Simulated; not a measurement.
Related calculations, starting from BaNaLaWO6 (F-43m).

```
Na Ba La W O
1.0
     0.00000    4.32374    4.32374
     4.32374    0.00000    4.32374
     4.32374    4.32374    0.00000
Na Ba La W O
1 1 1 1 6
Direct
  0.75000 0.75000 0.75000
  0.25000 0.25000 0.25000
  0.00000 0.00000 0.00000
  0.50000 0.50000 0.50000
  0.72448 0.27552 0.27552
  0.27552 0.72448 0.72448
  0.72448 0.72448 0.27552
  0.27552 0.27552 0.72448
  0.27552 0.72448 0.27552
  0.72448 0.27552 0.72448
```

The cell is the Materials Project's (PBE, PBE+U or r2SCAN) relaxed one; the ions were relaxed with PBE or PBE+U in the database cell. Spin-orbit coupling is left out unless a run names it.

Gaps on one mesh (2×2×2 mesh, 674 empty bands, screening to 150 eV, PAW set soft_1 files) as the start is changed. Program: an electronic-structure code.

```tsv
run	U (eV)	start gap (eV)	G0W0 gap (eV)
PBE	0	2.494	3.665
PBE+U(W-d,2)	2	2.553	3.613
PBE+U(W-d,3)	3	2.587	3.585
```

**Question.** Fit the last column against U by a straight line and predict the withheld run, PBE+U(W-d,1) (U = 1). How good is the prediction?

Least squares: the means are x = 1.667 and y = 3.621 eV; Σ(x − x̄)(y − ȳ) = -0.1244 and Σ(x − x̄)² = 4.667, so the slope is -0.02666.

G0W0: 3.666 −0.0267 x eV, with an r.m.s. residual of 0.001 eV. It predicts 3.639 eV; the run gave 3.640 eV, a miss of +0.001 eV, 1 % of the range of the series. The prediction is good.

The slopes are 0.031 (start) and -0.027 (G0W0) eV per unit.

Limits: not at the basis limit; f levels unsure; no spin-orbit coupling; coarse k mesh.

Wall times in the study that this comes from, which may hold more runs than are used here (G0W0, BaNaLaWO6, 10 atoms, k-mesh 2×2×2, cutoff 420 eV, 674 empty bands, screening cutoff 150 eV, contour deformation), all on 1 × NVIDIA H100 80GB HBM3 (shared by up to 6 runs) with 2 threads of AMD EPYC 7R13 (Zen 3), shared host:

| level | runs | wall time |
| --- | --- | --- |
| PBE | 1 | 19 s |
| PBE+U | 3 | 14 to 17 s each |

[Paths, hosts, dates, memory and timing lines, banners, echoed tables and standing remarks are left out of the program output.]

[Logs are printed without paths, hosts, clocks, repeated set-up lines and the standing remarks that a program may print on its own settings, such as how far it seeks lower states.]

[Runs of the session that timed out or met a known fault of the program may be left out.]

[Cells called generated may have been cut or substituted from an entry of the Crystallography Open Database or the Materials Project.]

[Hosts, paths, dates, database ids (printed as entryN), source tags and the programs' standing remarks are cut or masked in the printed files.]
